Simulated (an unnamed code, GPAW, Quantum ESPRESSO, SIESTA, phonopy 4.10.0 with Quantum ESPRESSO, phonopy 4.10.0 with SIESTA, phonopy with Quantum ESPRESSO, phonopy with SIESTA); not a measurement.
# Ba (P4/mmm): bases and programs for finite displacements

How far do programs and bases agree on the phonons of Ba (P4/mmm)?

Method: DFT LDA, scalar-relativistic, plane waves, JTH PAW pseudopotentials (first level), in Quantum ESPRESSO 7.5.

Report form: the programs' logs are mostly left out.

This is not the structure that Ba takes at ambient pressure and room temperature (bcc); it is a model or a phase of other conditions.

### 1. Set-up

Symmetry: P4/mmm, No. 123, tetragonal system. Conventional cell: a = 4.000 Å, b = 4.000 Å, c = 3.606 Å, α = 90.00°, β = 90.00°, γ = 90.00°. Nearest to Ba lie 6 Ba at 3.61 to 4.00 Å.

### 2. A first look

A cheap run with smearing and empty bands tells whether the crystal has a gap, which sets the smearing width and the k meshes later on.

This step: DFT LDA, scalar-relativistic, plane waves, PAW; PAW set soft_1 (unnamed code).

File input.yaml:

```yaml
crystal:
  lattice:
    - [3.99965, 0.0, 0.0]
    - [0.0, 3.99965, 0.0]
    - [0.0, 0.0, 3.605539]
  atoms:
    - { symbol: Ba, position: [0.5, 0.5, 0.5] }
kpoints:
  mp_grid: { grid: [4, 4, 6] }
hamiltonian:
  xc: lda
  pseudopotentials: { kind: paw, paw: { folder: soft_1 }, xc_functional: pbe }
scf:
  occupations: { method: gaussian, width: 0.1 }
output:
  forces: true
  stress: true
  eigenvalues: true
```

Command:

```console
> dft run input.yaml --threads 4 --pin off --max-ram 9216MiB --backend cpu --events-out ev --progress --plain --runs-dir out
```

It took 0.46 s on 4 threads of Arm Neoverse V1, shared host; peak memory 0.28 GiB.

Numbers from this step:

```
pressure          : -0.8615 GPa
volume per atom   : 57.68 Å³
gap on the k-mesh : 0 eV
```

No gap opens on this mesh, so smearing is kept; the start stands at -0.86 GPa.

### 3. The level's own cell, Quantum ESPRESSO LDA

A level has its own equilibrium cell, which is sought here; levels that aren't relaxed below take the first one's cell. Plane waves with JTH PAW potentials: the basis doesn't move with the atoms and converges with the cutoff.

This step: DFT LDA, scalar-relativistic, plane waves, JTH PAW pseudopotentials (Quantum ESPRESSO 7.5).

File relax.py:

```python
import os
import numpy as np
from ase.io import read, write
from ase.calculators.espresso import Espresso, EspressoProfile
from ase.constraints import FixSymmetry
from ase.optimize import BFGS
from ase.filters import FrechetCellFilter

def calculator(label):
    return Espresso(profile=EspressoProfile(command='mpirun -n 4 pw.x -nk 4', pseudo_dir=os.path.abspath('pseudo')), directory=label,
                    pseudopotentials={'Ba': 'Ba.upf'}, kpts=(10, 10, 12),
                    input_data=dict(ecutwfc=54.0, ecutrho=270.0, occupations='smearing', smearing='fd', degauss=0.00735, conv_thr=1e-10,
                                    mixing_beta=0.7, electron_maxstep=200, tprnfor=True, tstress=True))

atoms = read('POSCAR')
atoms.set_constraint(FixSymmetry(atoms, symprec=1e-3))
atoms.calc = calculator('relax')
opt = BFGS(FrechetCellFilter(atoms), trajectory='relax.traj')
if not opt.run(fmax=0.002, steps=80):
    raise RuntimeError('relaxation not converged')
print('cell', atoms.cell.cellpar().round(4), 'volume per atom', round(atoms.get_volume() / len(atoms), 4))
```

File POSCAR:

```
Ba
 1.0000000000000000
     3.9996499999999999    0.0000000000000000    0.0000000000000000
     0.0000000000000000    3.9996499999999999    0.0000000000000000
     0.0000000000000000    0.0000000000000000    3.6055389999999998
 Ba 
   1
Direct
  0.5000000000000000  0.5000000000000000  0.5000000000000000
```

Command:

```console
> python relax.py
```

The steps of the relaxation:

| step | energy less that of the first step (eV) | volume (Å³) |
| --- | --- | --- |
| 1 | 0.0000 | 57.68 |
| 2 | -0.0152 | 57.09 |
| 3 | -0.0530 | 53.70 |
| 4 | -0.0533 | 53.40 |
| 5 | -0.0539 | 52.61 |
| 6 | -0.0541 | 52.27 |
| 7 | -0.0542 | 52.23 |
| 8 | -0.0542 | 52.26 |

| conventional cell, symmetrised | before | after | change |
| --- | --- | --- | --- |
| a (Å) | 4.000 | 3.739 | -6.5 % |
| b (Å) | 4.000 | 3.739 | -6.5 % |
| c (Å) | 3.606 | 3.739 | +3.7 % |
| volume (Å³/atom) | 57.68 | 52.26 | -9.4 % |

The relaxed structure:

```cif
data_structure
_symmetry_space_group_name_H-M 'P 1'
_symmetry_Int_Tables_number 1
_cell_length_a 3.7379
_cell_length_b 3.7379
_cell_length_c 3.7402
_cell_angle_alpha 90.000
_cell_angle_beta 90.000
_cell_angle_gamma 90.000
_cell_volume 52.26
loop_
_atom_site_label
_atom_site_type_symbol
_atom_site_fract_x
_atom_site_fract_y
_atom_site_fract_z
_atom_site_occupancy
Ba1 Ba 0.50000 0.50000 0.50000 1
```

Numbers from this step:

| Item | Value |
| --- | --- |
| volume per atom | 52.26 Å³ |

The cutoff is raised for this step, since the stress converges more slowly than the forces and a low one would shrink the cell.

### 4. Forces on displaced supercells, Quantum ESPRESSO LDA (own cell)

Moving one atom of a 2×2×4 supercell by 0.02 Å and reading all forces gives a row of force constants; symmetry keeps the number of cells small.

File forces.py:

```python
import os
import numpy as np
from ase.io import read, write
from ase.calculators.espresso import Espresso, EspressoProfile
from glob import glob

def calculator(label):
    return Espresso(profile=EspressoProfile(command='mpirun -n 4 pw.x -nk 4', pseudo_dir=os.path.abspath('pseudo')), directory=label,
                    pseudopotentials={'Ba': 'Ba.upf'}, kpts=(4, 4, 3),
                    input_data=dict(ecutwfc=40.0, ecutrho=200.0, occupations='smearing', smearing='fd', degauss=0.00735, conv_thr=1e-10,
                                    mixing_beta=0.7, electron_maxstep=200, tprnfor=True, tstress=False))

forces = []
for name in sorted(glob('POSCAR-*')):
    atoms = read(name, format='vasp')
    atoms.calc = calculator(name.replace('POSCAR', 'disp'))
    forces.append(atoms.get_forces())
    print(name, 'energy', round(atoms.get_potential_energy(), 6), 'eV  largest force', round(float(abs(forces[-1]).max()), 5), 'eV/A', flush=True)
np.save('forces.npy', np.array(forces))
```

File POSCAR:

```
Ba
 1.0000000000000000
     3.7378716999999999    0.0000000000000000    0.0000000000000000
     0.0000000000000000    3.7378716999999999    0.0000000000000000
     0.0000000000000000    0.0000000000000000    3.7402084000000011
 Ba 
   1
Direct
  0.5000000000000000  0.5000000000000000  0.5000000000000000
```

File displace.py:

```python
import phonopy
from phonopy.interface.calculator import read_crystal_structure, write_supercells_with_displacements

cell, info = read_crystal_structure('POSCAR', interface_mode='vasp')
ph = phonopy.Phonopy(cell, supercell_matrix=[2, 2, 4], primitive_matrix='P')
ph.generate_displacements(distance=0.02)
write_supercells_with_displacements('vasp', ph.supercell, ph.supercells_with_displacements)
ph.save('phonopy_disp.yaml')
print(len(ph.supercells_with_displacements), 'displaced supercells of', len(ph.supercell), 'atoms')
```

Command:

```console
> python displace.py
> python forces.py
```

The largest force component is 0.016 eV/Å. The forces are taken at 40 Ry, well under the cutoff of the relaxation, so they carry a larger basis error.

### 5. From forces to phonons, Quantum ESPRESSO LDA (own cell)

Forces over shifts give the constants, symmetry fills in the rest, and the drift of the forces is removed so that the acoustic modes vanish at Γ. Only wavevectors that fit the supercell are exact.

File phonons.py:

```python
import numpy as np
import phonopy

ph = phonopy.load('phonopy_disp.yaml', produce_fc=False, is_nac=False)
f = np.load('forces.npy')
ph.forces = f - f.mean(axis=1, keepdims=True)
ph.produce_force_constants()
ph.symmetrize_force_constants()
ph.run_mesh([2, 2, 4], is_gamma_center=True)
for q, w, x in zip(ph.mesh.qpoints, ph.mesh.weights, ph.mesh.frequencies):
    print('q', np.round(q, 4), 'weight', w, 'THz', np.round(x, 3))
ph.run_mesh([15, 15, 15], is_gamma_center=True)
ph.run_thermal_properties(temperatures=[100, 300], cutoff_frequency=0.05)
for t, F, S, C in zip(*ph.thermal_properties.thermal_properties):
    print(f'T {t:.0f} K  F {F:.3f} kJ/mol  S {S:.3f} J/K/mol  Cv {C:.3f} J/K/mol')
```

Command:

```console
> python phonons.py
```

Numbers from this step:

```yaml
share_of_modes_beyond_3i_cm_minus1_on_the_dense_interpolated_mesh: 0.2655
lowest_frequency_on_the_path: -48.08 cm⁻¹
lowest_mode_on_the_q_mesh_acoustic_ones_at_the_zone_centre_apart: -48.08 cm⁻¹
```

Frequencies (cm⁻¹) at each irreducible wavevector; negative means imaginary. Frequencies by wavevector:

| q (fractions) | star | mode 1 | mode 2 | mode 3 |
| --- | --- | --- | --- | --- |
| 0 0 0 | 1 | 0 | 0 | 0 |
| -0.5 0 0 | 2 | -30.16 | -29.93 | 74.76 |
| -0.5 -0.5 0 | 1 | -48.08 | 70.71 | 70.71 |
| 0 0 0.25 | 2 | -20.32 | -20.32 | 56.34 |
| -0.5 0 0.25 | 4 | -39.79 | 44.92 | 73.41 |
| -0.5 -0.5 0.25 | 2 | 19.94 | 55.7 | 55.7 |
| 0 0 -0.5 | 1 | -29.14 | -29.14 | 74.14 |
| -0.5 0 -0.5 | 2 | -46.91 | 70.51 | 71.75 |
| -0.5 -0.5 -0.5 | 1 | 37.27 | 41.88 | 41.88 |

Phonopy, no LO-TO term. Phonon branches along the path, in cm⁻¹:

| point | branch 1 | branch 2 | branch 3 |
| --- | --- | --- | --- |
| Γ | 0 | 0 | 0 |
| halfway | -21 | -21 | 53 |
| X | -30 | -30 | 75 |
| halfway | -40 | 45 | 73 |
| M | -48 | 71 | 71 |
| halfway | -32 | 49 | 49 |
| Γ | 0 | 0 | 0 |
| halfway | -20 | -20 | 56 |
| Z | -29 | -29 | 74 |
| halfway | -39 | 46 | 72 |
| R | -47 | 70 | 72 |
| halfway | -15 | 56 | 59 |
| A | 37 | 42 | 42 |
| halfway | 31 | 31 | 65 |
| Z | -29 | -29 | 74 |
| jump to X | -30 | -30 | 75 |
| halfway | -40 | 45 | 73 |
| R | -47 | 70 | 72 |
| jump to M | -48 | 71 | 71 |
| halfway | 20 | 56 | 56 |
| A | 37 | 42 | 42 |

The thermal lines of the log leave the imaginary modes out and are not taken as results.

The lowest mode on the 2×2×4 mesh, acoustic ones at Γ apart, is imaginary, 48i cm⁻¹.

### 6. Forces on displaced supercells, SIESTA LDA SZP

Strictly confined atomic orbitals (SZP) keep the basis small; forces then carry an error of the basis and a ripple from the real-space grid.

This step: DFT LDA, numerical atomic orbitals (SZP), PseudoDojo norm-conserving pseudopotentials converted to PSML (SIESTA 5.4.2).

File forces.py:

```python
import os
import numpy as np
from ase.io import read, write
from ase.units import Rydberg
from ase.calculators.siesta import Siesta
from ase.calculators.siesta.parameters import Species
from glob import glob

def calculator(label):
    return Siesta(label='siesta', directory=label, command='mpirun -n 4 siesta < PREFIX.fdf > PREFIX.out', xc='PW92', basis_set='SZP',
                  energy_shift=0.01 * Rydberg, mesh_cutoff=800 * Rydberg, spin='non-polarized', pseudo_path=os.path.abspath('pseudo'), symlink_pseudos=True,
                  species=[Species(symbol=e, basis_set='SZP', pseudopotential=e + '.psml') for e in ['Ba']],
                  fdf_arguments={'kgrid.MonkhorstPack': ['5 0 0 0.0', '0 5 0 0.0', '0 0 3 0.0'], 'SCF.DM.Tolerance': 1e-6, 'MaxSCFIterations': 200, 'SCF.MustConverge': True,
                                 'ElectronicTemperature': '0.1 eV', 'SCF.Mixer.Weight': 0.2, 'SCF.Mixer.History': 8, 'Diag.ParallelOverK': True,
                                 'Grid.CellSampling': ['0.5 0.5 0.0', '0.5 0.0 0.5', '0.0 0.5 0.5']})

forces = []
for name in sorted(glob('POSCAR-*')):
    atoms = read(name, format='vasp')
    atoms.calc = calculator(name.replace('POSCAR', 'disp'))
    forces.append(atoms.get_forces())
    print(name, 'energy', round(atoms.get_potential_energy(), 6), 'eV  largest force', round(float(abs(forces[-1]).max()), 5), 'eV/A', flush=True)
np.save('forces.npy', np.array(forces))
```

POSCAR is that of step 4.

displace.py is that of step 4.

Command:

```console
> python displace.py
> python forces.py
```

Numbers from this step:

```yaml
net_force_left_over_by_displaced_cell: 5.00e-5 eV/Å
```

The largest force component is 0.059 eV/Å.

### 7. From forces to phonons, SIESTA LDA SZP

phonons.py is that of step 5.

Command:

```console
> python phonons.py
```

Worked out from the results:

| Quantity | Value |
| --- | --- |
| share of modes beyond 3i cm⁻¹ on the dense interpolated mesh | 0.2987 |
| lowest frequency on the path | -94.78 cm⁻¹ |
| lowest mode on the q mesh (acoustic ones at the zone centre apart) | -94.78 cm⁻¹ |

Frequencies (cm⁻¹) at each irreducible wavevector; negative means imaginary. Frequencies by wavevector:

| q (fractions) | star | mode 1 | mode 2 | mode 3 |
| --- | --- | --- | --- | --- |
| 0 0 0 | 1 | 0 | 0 | 0 |
| -0.5 0 0 | 2 | -67.2 | -65.61 | 154.9 |
| -0.5 -0.5 0 | 1 | -92.43 | 138.9 | 138.9 |
| 0 0 0.25 | 2 | -50.86 | -50.86 | 102.1 |
| -0.5 0 0.25 | 4 | -83.8 | 77.78 | 148 |
| -0.5 -0.5 0.25 | 2 | 26.44 | 124.4 | 124.4 |
| 0 0 -0.5 | 1 | -67.01 | -67.01 | 154.5 |
| -0.5 0 -0.5 | 2 | -94.78 | 139.3 | 139.3 |
| -0.5 -0.5 -0.5 | 1 | 106.6 | 106.6 | 107.9 |

Phonopy, no LO-TO term. The phonon branches at the labelled points (cm⁻¹):

| point | branch 1 | branch 2 | branch 3 |
| --- | --- | --- | --- |
| Γ | 0 | 0 | 0 |
| halfway | -48 | -46 | 110 |
| X | -67 | -66 | 155 |
| halfway | -80 | 86 | 147 |
| M | -92 | 139 | 139 |
| halfway | -66 | 98 | 98 |
| Γ | 0 | 0 | 0 |
| halfway | -51 | -51 | 102 |
| Z | -67 | -67 | 154 |
| halfway | -82 | 86 | 147 |
| R | -95 | 139 | 139 |
| halfway | 34 | 124 | 125 |
| A | 107 | 107 | 108 |
| halfway | 66 | 66 | 136 |
| Z | -67 | -67 | 154 |
| jump to X | -67 | -66 | 155 |
| halfway | -84 | 78 | 148 |
| R | -95 | 139 | 139 |
| jump to M | -92 | 139 | 139 |
| halfway | 26 | 124 | 124 |
| A | 107 | 107 | 108 |

The thermal lines of the log leave the imaginary modes out and are not taken as results.

The highest mode goes from 75 cm⁻¹ in the first level to 155 cm⁻¹ in the same cell.

### 8. The two compared: Quantum ESPRESSO LDA JTH PAW 40 (own cell) and SIESTA LDA SZP

Modes are matched by rank at each shared wavevector, so modes of unlike symmetry can be paired where their order differs.

Worked out from the results:

```yaml
root_mean_square_difference: 56.4 cm⁻¹
largest_difference: 80.34 cm⁻¹
root_mean_square_difference_on_the_path: 53.3 cm⁻¹
largest_difference_on_the_path: 80.4 cm⁻¹
```

The 12 of 24 modes that differ most. Frequencies side by side:

| q (reciprocal lattice) | mode | Quantum ESPRESSO LDA JTH PAW 40 (own cell) (cm⁻¹) | SIESTA LDA SZP (cm⁻¹) |
| --- | --- | --- | --- |
| -0.5 0 0 | 3 | 74.76 | 154.5 |
| -0.5 -0.5 0 | 2 | 70.71 | 138.9 |
| -0.5 -0.5 0 | 3 | 70.71 | 138.9 |
| -0.5 0 0.25 | 3 | 73.41 | 148 |
| -0.5 -0.5 0.25 | 2 | 55.7 | 124.4 |
| -0.5 -0.5 0.25 | 3 | 55.7 | 124.4 |
| 0 0 -0.5 | 3 | 74.14 | 154.5 |
| -0.5 0 -0.5 | 2 | 70.51 | 138.9 |
| -0.5 0 -0.5 | 3 | 71.75 | 138.9 |
| -0.5 -0.5 -0.5 | 1 | 37.27 | 106.6 |
| -0.5 -0.5 -0.5 | 2 | 41.88 | 106.6 |
| -0.5 -0.5 -0.5 | 3 | 41.88 | 107.9 |

Lines: Quantum ESPRESSO LDA JTH PAW 40 (own cell). The phonon branches at the labelled points (cm⁻¹):

(Unchanged from step 5.)

The same for SIESTA LDA SZP:

| point | branch 1 | branch 2 | branch 3 |
| --- | --- | --- | --- |
| Γ | 0 | 0 | 0 |
| X | -67 | -66 | 155 |
| M | -92 | 139 | 139 |
| Γ | 0 | 0 | 0 |
| Z | -67 | -67 | 154 |
| R | -95 | 139 | 139 |
| A | 107 | 107 | 108 |
| Z | -67 | -67 | 154 |
| X | -67 | -66 | 155 |
| R | -95 | 139 | 139 |
| M | -92 | 139 | 139 |
| A | 107 | 107 | 108 |

Differences on the mesh leave out the acoustic modes at Γ and count each listed wavevector once.

The largest difference on the solved modes is 80.3 cm⁻¹, 107 % of the first level's highest frequency, between 74 and 154 cm⁻¹ as paired by rank.

### 9. Forces on displaced supercells, GPAW LDA szp(dzp)

Atomic orbitals (szp(dzp)) on a grid make a smaller and less complete basis than plane waves.

This step: DFT LDA, scalar-relativistic, numerical atomic orbitals (szp(dzp)), GPAW PAW setups (GPAW 26.7.0).

File forces.py:

```python
import os
import numpy as np
from ase.io import read, write
from gpaw import GPAW, FermiDirac
from glob import glob
from ase.parallel import parprint, world

def calculator(label):
    return GPAW(mode='lcao', basis='szp(dzp)', h=0.14, xc='LDA', kpts={'size': (5, 5, 3), 'gamma': True},
                occupations=FermiDirac(0.1), convergence={'density': 1e-7}, maxiter=200, txt=label + '.txt')

forces = []
for name in sorted(glob('POSCAR-*')):
    atoms = read(name, format='vasp')
    atoms.calc = calculator(name.replace('POSCAR', 'disp'))
    forces.append(atoms.get_forces())
    parprint(name, 'energy', round(atoms.get_potential_energy(), 6), 'eV  largest force', round(float(abs(forces[-1]).max()), 5), 'eV/A', flush=True)
if world.rank == 0:
    np.save('forces.npy', np.array(forces))
```

POSCAR is that of step 6.

displace.py is that of step 6.

Command:

```console
> python displace.py
> mpirun -n 4 gpaw python forces.py
```

The run was cut off at its time limit.

The time allotted to this level ran out, so this level gives no phonons.

### 10. The ladder

Results are set side by side.

No LO-TO term in any row. Ladder, by row:

| level | volume (Å³/atom) | highest (cm⁻¹) | mean of the real modes (cm⁻¹) | deepest imaginary point, path included (cm⁻¹; 0: none) | zero-point energy (eV/cell) | supercell |
| --- | --- | --- | --- | --- | --- | --- |
| Quantum ESPRESSO LDA JTH PAW 40 (own cell) | 52.26 | 74.8 | 47.7 | -48.1 | – | 2x2x4 |
| SIESTA LDA SZP | 52.26 | 154.9 | 99.7 | -94.8 | – | 2x2x4 |

The highest mode spans 74.8 to 154.9 cm⁻¹ over the rows.

### 11. Results

* space group after relaxation: P4/mmm
* lowest mode on the q mesh (acoustic ones at the zone centre apart) (first level): -48.1 cm⁻¹
* highest frequency, Quantum ESPRESSO LDA JTH PAW 40 (own cell): 74.8 cm⁻¹
* highest frequency, SIESTA LDA SZP: 154.9 cm⁻¹

In the first level's cell, SIESTA LDA SZP misses Quantum ESPRESSO LDA JTH PAW 40 by 75 % of its highest frequency (root mean square). With Quantum ESPRESSO LDA, Ba is unstable, with a mode at 48i cm⁻¹, and its spectrum reaches 75 cm⁻¹. Imaginary modes count as negative numbers here; near zero a small change of the force constants moves a frequency far, so these shares overstate differences in soft modes and another measure could rank the levels otherwise. The levels ran on unlike k meshes (4×4×3 and 5×5×3), which enters the differences in a metal. Where modes are paired by rank, a crossing of modes can hide larger changes than these shares show. No phonons were obtained from GPAW LDA szp(dzp). These are harmonic frequencies at zero temperature: anharmonic shifts and linewidths and thermal expansion are left out. Spin-orbit coupling is left out, which can matter for the heavy elements here. In a metal the frequencies hang on the k mesh and the smearing, most of all near Kohn anomalies. The unnamed code's run uses PAW files made for PBE under another functional. The q mesh stands for a supercell only 7.5 Å across, so branches between the solved wavevectors are rough. The structure comes from a database and need not be the phase that is stable at ambient conditions. The electrons are smeared by 0.1 eV in the forces, which acts like an electron temperature; in a metal or semimetal, modes can move by several per cent with it and with the k mesh.

[Host names and launcher messages were left out of these logs when they were recorded.]

[Logs are printed without paths, hosts, clocks, repeated set-up lines and the standing remarks that a program may print on its own settings, such as how far it seeks lower states.]

[Hosts, paths, dates, database ids (printed as entryN), source tags and the programs' standing remarks are cut or masked in the printed files.]
